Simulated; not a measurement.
# Charge state 0 of V_Rh in MgRh2O4 (Fd-3m), part 2 of 2

Aim: the structure, spin and electronic states of V_Rh in MgRh2O4 (Fd-3m) with charge 0. The model is a cell of 56 host atoms with 1 Rh taken out.

Plane-wave PAW DFT, PBEsol and LDA; relaxation and single points of a defect supercell.

So far: Set-up; Relaxing the atoms, PBEsol.

### Step 3. Single point

Level of this step: plane-wave PAW DFT, PBEsol; single point of a neutral defect supercell on the structure relaxed with PBEsol.

This run also reports how far each state near the gap is spread, and the spin density at the nuclei.

The input, q0_M1.point/input.yaml:

```yaml
crystal:
  checkpoint: "../q0_M1.relax.run"
  host: checkpoint
basis:
  ecutwfc: 420
  xc_grid: 2
hamiltonian:
  xc: pbesol
kpoints:
  mp_grid: { grid: [1, 1, 1] }
magnetization:
  spin_polarized: true
  initial_magnetization: 1
  spin_locking: { lock_magnetization: hard }
scf:
  occupations: { method: fermi_dirac, width: 0.01 }
  max_iter: 60
output:
  forces: true
  eigenvalues: true
  charged_corrections:
    epsilon: 7.23
    static_epsilon: 10.77
    defect_position: [0.375, 0.125, 0.375]
  eigenstates: { localisation: true }
  populations: true
  efg: {}
checkpoint:
  read: "../q0_M1.relax.run"
  write: "../q0_M1.point.run"
  compress: false
  write_wavefunctions: false
  write_every: 100000
```

Run with:

```
$ dft run input.yaml --threads 4 --pin off --max-ram 6594MiB --backend cpu --events-out ev --progress --plain --runs-dir out
```

Numbers of over 12 decimals in the logs are rounded to 6 here.

What it wrote:

```text
[...]
crystal.checkpoint: the structure is that of <dir>, a `relax` run, at its step 6: its result, under pbesol at a charge of 0 e; 55 atoms read, 0 with a starting moment; crystal.structure_sha256 for this input is
Rh: output.efg is read without spin–orbit coupling, which moves field gradients at and beside such atoms by some per cent and up to a factor of two; PAW files take it under magnetization.noncollinear and magnetization.spin_orbit
[...]
Crystal: 55 atoms, lattice volume = 619.914 Å³
Basis set: ecut = 420 eV, 12149 PW (Γ), exchange–correlation on 120×120×120 points (8 copies of the dense FFT grid, shifted against one another)
Bands: 319, of which v1, the nominal top of the filled ones, is band 264 counted from 1 (263 counted from 0)
Symmetry: 1 space group operations
[...]
k-points: 1
[...]
Starting moments: Σ|m| = 1 μB on 55 of 55 sites; this step starts from the density that it was given
[...]
SCF iter   6: F=-128313.364597 eV  HF=-128313.364597 eV  |F-HF|=2.75e-9  |Δ(HF+E_count)|=   1.09e-9  Δρ=4.61e-7 (↑3.51e-7 ↓4.61e-7)  dr2=6.17e-9  dr2_m=1.43e-10  M=1.000 μB ∫|m|=1.171 μB  ethr=3.11e-12  ⟨swp⟩=2.0  Hψ=1173  notcnv=0
SCF 1 converged in 6 iterations: F = -128313.364597 eV  dr2 = 6.17e-9
[...]
SCF converged after 6 iterations
Stability checked in part: among states of this total moment the steps that led to this state did not find it unstable. No probe was made; neither looks for a lower state of another moment (fixed_total_moment; see scf.lower_state_search)
Magnetization: 1.0000 μB (264.0000 up, 263.0000 down)
Absolute magnetization: 1.1280 μB (∫|ρ↑−ρ↓|, with the PAW one-centre terms)
[...]
Per-site moments (μB) at R_I (Å): [(0.000285268, 0.813483), (0.00028263, 0.813372), (0.000283761, 0.813499), [... 52 left out ...]
Free energy (F): -128313.364597 eV
[...]
Internal energy: -128313.364275 eV  (E = F + TS)
E sigma→0 (E₀):  -128313.364436 eV
Entropy (-TS):   -0.000322 eV (-0.006 meV/atom)
Fermi energy:    11.505216 (↑ 11.616889, ↓ 11.503092) eV
[...]
--- Forces (eV/Å), atoms counted from 1 ---
  atom   1  Mg     0.00097496    -0.00157832    -0.00109341
  atom   2  Mg     0.00068447     0.00113046     0.00057975
  [... 6 atoms left out ...]
  atom   9  Rh    -0.00526925    -0.00104270    -0.00387906
  [... 6 atoms left out ...]
  atom  16  Rh    -0.00391468    -0.00212251    -0.00638657
  [... 2 atoms left out ...]
  atom  19  Rh     0.00177929     0.00381632     0.01496861
  atom  20  Rh    -0.00768406     0.01013552    -0.00839357
  [... 7 atoms left out ...]
  atom  28  O      0.00813359    -0.00160574     0.00273821
  [... 3 atoms left out ...]
  atom  32  O     -0.00276721    -0.00259322     0.00015011
  [... 3 atoms left out ...]
  atom  36  O      0.00171657    -0.00162186     0.01004339
  [... 4 atoms left out ...]
  atom  41  O     -0.00484761     0.00165435    -0.00300540
  [... 2 atoms left out ...]
  atom  44  O     -0.00580462     0.00266222    -0.00117539
  [... 9 atoms left out ...]
  atom  54  O     -0.00265520     0.00304488    -0.00595490
  [... 1 atom left out ...]
  max |Σ_I F_I| component: 9.16e-6 eV/Å
--- PAW observables at the nuclei: V_zz in 10²¹ V/m², potentials from the cell's mean, atoms counted from 1 ---
  [... 16 lines on atoms farther from the defect left out ...]
  atom   9  Rh V_zz =    -6.410822   η = 0.1720   by run symmetry: allowed
            electrostatic potential = -7017.022352 V   contact ρ = 788663.621465 e/Å³   contact ρ_s (e/Å³): all electrons -0.135430, valence +0.067577
  [... 12 lines on atoms farther from the defect left out ...]
  atom  16  Rh V_zz =    -6.413166   η = 0.1719   by run symmetry: allowed
[...]
atom  19  Rh V_zz =    -6.399202   η = 0.1731   by run symmetry: allowed
[...]
atom  20  Rh V_zz =    -6.402097   η = 0.1718   by run symmetry: allowed
[...]
atom  28  O  V_zz =    -5.671653   η = 0.8194   by run symmetry: allowed
[...]
atom  32  O  V_zz =    -5.682012   η = 0.8194   by run symmetry: allowed
[...]
atom  36  O  V_zz =    -5.671434   η = 0.8193   by run symmetry: allowed
[...]
atom  41  O  V_zz =    -5.685042   η = 0.8216   by run symmetry: allowed
[...]
atom  44  O  V_zz =    -5.669786   η = 0.8214   by run symmetry: allowed
[...]
atom  54  O  V_zz =    -5.670564   η = 0.8211   by run symmetry: allowed
[...]
--- Band table (eV) ---
[...]
--- Löwdin populations: 55 sites ---
  site symbol       q [e]    m [muB]
     0     Mg      8.4026    -0.0003
     1     Mg      8.4026    -0.0003
  [... 6 atoms left out ...]
     8     Rh     15.8833     0.0993
  [... 6 atoms left out ...]
    15     Rh     15.8833     0.0995
  [... 2 atoms left out ...]
    18     Rh     15.8834     0.0992
    19     Rh     15.8831     0.0995
  [... 7 atoms left out ...]
    27      O      6.7894     0.0547
  [... 3 atoms left out ...]
    31      O      6.7897     0.0542
  [... 3 atoms left out ...]
    35      O      6.7894     0.0547
  [... 4 atoms left out ...]
    40      O      6.7896     0.0543
  [... 2 atoms left out ...]
    43      O      6.7893     0.0546
  [... 9 atoms left out ...]
    53      O      6.7893     0.0546
  [... 1 atom left out ...]
  spilling = 0.004504 (of n_electrons = 527.000000)
```

Elapsed: 16 s, on 4 threads of Arm Neoverse V2, shared host; peak memory 1.3 GiB; 60 s of CPU time.

From eigenstates.tsv, first k-point; energies on the run's zero. The participation number counts the atoms that a state is spread over, of 55; bands count from 0.

```tsv
spin	band	energy (eV)	occupation	participation	largest share on	share
down	257	11.285	1.00	24.7	Rh20	0.07
down	258	11.389	1.00	13.5	Rh12	0.16
down	259	11.389	1.00	13.5	Rh23	0.14
down	260	11.417	1.00	14.0	Rh13	0.20
down	261	11.417	1.00	13.9	Rh15	0.15
down	262	11.440	1.00	16.9	Rh14	0.12
down	263	11.564	0.00	14.4	Rh10	0.10
down	264	11.952	0.00	16.2	Rh20	0.08
down	265	12.509	0.00	29.4	Rh11	0.06
down	266	12.529	0.00	27.3	Rh13	0.08
down	267	12.665	0.00	31.4	Rh20	0.07
up	258	11.380	1.00	13.3	Rh12	0.16
up	259	11.380	1.00	13.3	Rh23	0.14
up	260	11.404	1.00	18.7	Rh14	0.09
up	261	11.405	1.00	13.7	Rh13	0.16
up	262	11.406	1.00	20.5	Rh14	0.13
up	263	11.434	1.00	16.9	Rh14	0.12
up	264	11.798	0.00	16.5	Rh22	0.08
up	265	12.494	0.00	29.4	Rh11	0.06
up	266	12.511	0.00	27.8	Rh13	0.08
up	267	12.645	0.00	31.2	Rh20	0.07
up	268	12.645	0.00	31.2	Rh16	0.07
```

Under PBEsol at the zone centre alone, the highest filled state is spin down, spread over 17 of 55 atoms, and the lowest empty one, 0.12 eV above it, is spin down, spread over 14 of 55 atoms.

Löwdin populations of the atoms near the centre, and their excess over far atoms of the same element, which can also hold differences between inequivalent host sites (the log counts sites from 0):

```tsv
atom	distance from the centre (Å)	electrons	excess
O32	2.26	6.790	-0.029
O36	2.26	6.789	-0.029
O54	2.27	6.789	-0.029
O41	2.27	6.790	-0.029
O28	2.27	6.789	-0.029
O44	2.27	6.789	-0.029
Rh20	2.99	15.883	-0.138
Rh9	2.99	15.883	-0.138
```

The largest moments in the atoms' spheres: Rh20 0.09, Rh22 0.09, Rh16 0.09, Rh10 0.09, Rh9 0.09, Rh19 0.09 μB.

Isotropic hyperfine couplings from the contact spin densities (Fermi contact term with core polarisation, no dipolar part), the largest:

```tsv
atom	isotope	distance from the centre (Å)	contact spin density (e/Å³)	A (MHz)
Rh22	103Rh	2.99	-0.139	2.9
Rh20	103Rh	2.99	-0.138	2.9
Rh16	103Rh	2.99	-0.136	2.8
Rh10	103Rh	2.99	-0.135	2.8
Rh9	103Rh	2.99	-0.135	2.8
Rh19	103Rh	2.99	-0.135	2.8
O28	17O	2.27	0.0149	-1.3
O36	17O	2.26	0.0149	-1.3
O54	17O	2.27	0.0148	-1.3
O44	17O	2.27	0.0148	-1.3
```

### Step 4. Single point, LDA

LDA on the same structure is run to see how far the result rests on the functional, though not on the errors that semilocal functionals share.

q0_M1.lda/input.yaml, as its differences from q0_M1.point/input.yaml of step 3:

```diff
@@ -7,3 +7,3 @@
 hamiltonian:
-  xc: pbesol
+  xc: lda
 kpoints:
@@ -24,8 +24,4 @@
     defect_position: [0.375, 0.125, 0.375]
-  eigenstates: { localisation: true }
-  populations: true
-  efg: {}
 checkpoint:
-  read: "../q0_M1.relax.run"
-  write: "../q0_M1.point.run"
+  write: "../q0_M1.lda.run"
   compress: false
```

What it wrote:

```text
[...]
Crystal: 55 atoms, lattice volume = 619.914 Å³
Basis set: ecut = 420 eV, 12149 PW (Γ), exchange–correlation on 120×120×120 points (8 copies of the dense FFT grid, shifted against one another)
Bands: 319, of which v1, the nominal top of the filled ones, is band 264 counted from 1 (263 counted from 0)
Symmetry: 1 space group operations
[...]
k-points: 1
[...]
Starting moments: Σ|m| = 1 μB on 55 of 55 sites
[...]
SCF iter   1: F=—  HF=-127101.582597 eV  |F-HF|=—  |Δ(HF+E_count)|=         —  Δρ=5.59e-2 (↑5.59e-2 ↓5.52e-2)  dr2=2.27e1  dr2_m=1.93e-2  M=1.000 μB ∫|m|=1.016 μB  β_m=0.30  ethr=3.10e-3  ⟨swp⟩=6.0  Hψ=2636  notcnv=0
[...]
--- Forces (eV/Å), atoms counted from 1 ---
  atom   1  Mg     0.02162411    -0.02190947    -0.00260836
  atom   2  Mg     0.02117054     0.00249954     0.02114954
  [... 6 atoms left out ...]
  atom   9  Rh    -0.01046446    -0.01695259     0.01184681
  [... 6 atoms left out ...]
  atom  16  Rh     0.01167039    -0.01802617    -0.01175585
  [... 2 atoms left out ...]
  atom  19  Rh    -0.01407862     0.01972780     0.02028659
  atom  20  Rh     0.00788819     0.01538125     0.00708276
  [... 7 atoms left out ...]
  atom  28  O     -0.06580435     0.14343859    -0.14238648
  [... 3 atoms left out ...]
  atom  32  O     -0.14769861     0.07183868    -0.14471572
  [... 3 atoms left out ...]
  atom  36  O     -0.14331284     0.14341579    -0.06375449
  [... 4 atoms left out ...]
  atom  41  O      0.14022021    -0.07250864     0.14201394
  [... 2 atoms left out ...]
  atom  44  O      0.13936865    -0.14253557     0.07306086
  [... 9 atoms left out ...]
  atom  54  O      0.07132926    -0.14202432     0.13930361
  [... 1 atom left out ...]
  max |Σ_I F_I| component: 1.05e-5 eV/Å
--- Band table (eV) ---
[...]
[key lines of the parts left out:]
SCF converged after 13 iterations
Magnetization: 1.0000 μB (264.0000 up, 263.0000 down)
Free energy (F): -127151.304760 eV
Fermi energy:    11.254879 (↑ 11.382482, ↓ 11.252639) eV
```

It took 18 s on 4 threads; peak memory 1.3 GiB; 66 s of CPU time.

Under LDA at the zone centre alone the largest force component on this structure is 0.15 eV/Å, so it isn't at rest in these settings. Filled and empty levels lie 0.11 eV apart, against 0.12 eV under PBEsol at the same k-points.

The largest moments in the atoms' spheres: Rh20 0.09, Rh16 0.09, Rh22 0.09, Rh10 0.09, Rh9 0.09, Rh19 0.09 μB.

From the caveats of place-levels on the PBEsol run of this state at the zone centre alone, each cut to its opening words:

- charge 0 (1 μB): its only k-point is the zone centre, where a defect's energies can be off by tenths of an eV or more
- charge 0 (1 μB): its alignment with the host at atomic sites is doubtful: the mean over the far sites moves by +0.0532 eV from their farther parts to their nearer, more than [...]
- charge 0 (1 μB): flagged: stability check not made

### Step 5. Outcome

| Property | Result |
| --- | --- |
| charge | 0 |
| total moment | 1.00 μB, locked in the input |
| energy gained in the first finished relaxation of this state as set up | 3.06 eV, from the randomly displaced start |
| largest displacement from the ideal sites (PBEsol) | 0.24 Å |
| atoms nearest to the centre (PBEsol) | O 2.26, O 2.26, O 2.27, O 2.27, O 2.27, O 2.27 Å |
| highest filled state at the first k-point | spin down, spread over 17 of 55 atoms |
| lowest empty state at the first k-point | 0.12 eV above it, spin down, spread over 14 of 55 atoms |
| largest moment in an atom's sphere | 0.09 μB on Rh20; 5 others come within a tenth of that |
| largest contact hyperfine coupling | 2.9 MHz (103Rh, Rh22) |
| largest moment in an atom's sphere | 0.09 μB on Rh20; 5 others come within a tenth of that |

In words: At charge 0 the cell relaxes by 3.06 eV from its start (a figure that depends in part on that start) in its first finished relaxation; after the last one (PBEsol) atoms stand up to 0.24 Å from the ideal sites; at the first k-point the highest filled state is spread over 17 of 55 atoms and the lowest empty one lies 0.12 eV above it. place-levels (PBEsol) holds charge 0 at 1 μB (lowest) and 3 μB (0.39 eV over the lowest), and puts (+1/0) at 0.00 eV (with band filling) and (0/−1) at 0.28 eV above the valence top, with a gap of 1.05 eV. The energy fell by 3.065 eV from the randomly displaced start; against the sites as typed, O36 ends farthest off, by 0.24 Å, once the mean shift is taken out. Keep in mind: sampling at the zone centre alone can move energies of charged and open-shell states by tenths of an eV or more in cells of this size; the images are only 8.5 Å apart; PBEsol makes the gap too small and tends to spread out bound carriers; spin–orbit coupling, which can matter with heavy atoms, is left out.

[Logs are printed without paths, hosts, clocks, repeated set-up lines and the standing remarks that a program may print on its own settings, such as how far it seeks lower states.]

[Hosts, paths, dates, database ids (printed as entryN), source tags and the programs' standing remarks are cut or masked in the printed files.]

[A defect's name tells the site on which it was built; relaxed atoms can leave that site.]

[For some hosts the program warned that the k-mesh of the response run may be too coarse for force constants and the static dielectric constant; such warnings are not shown here.]
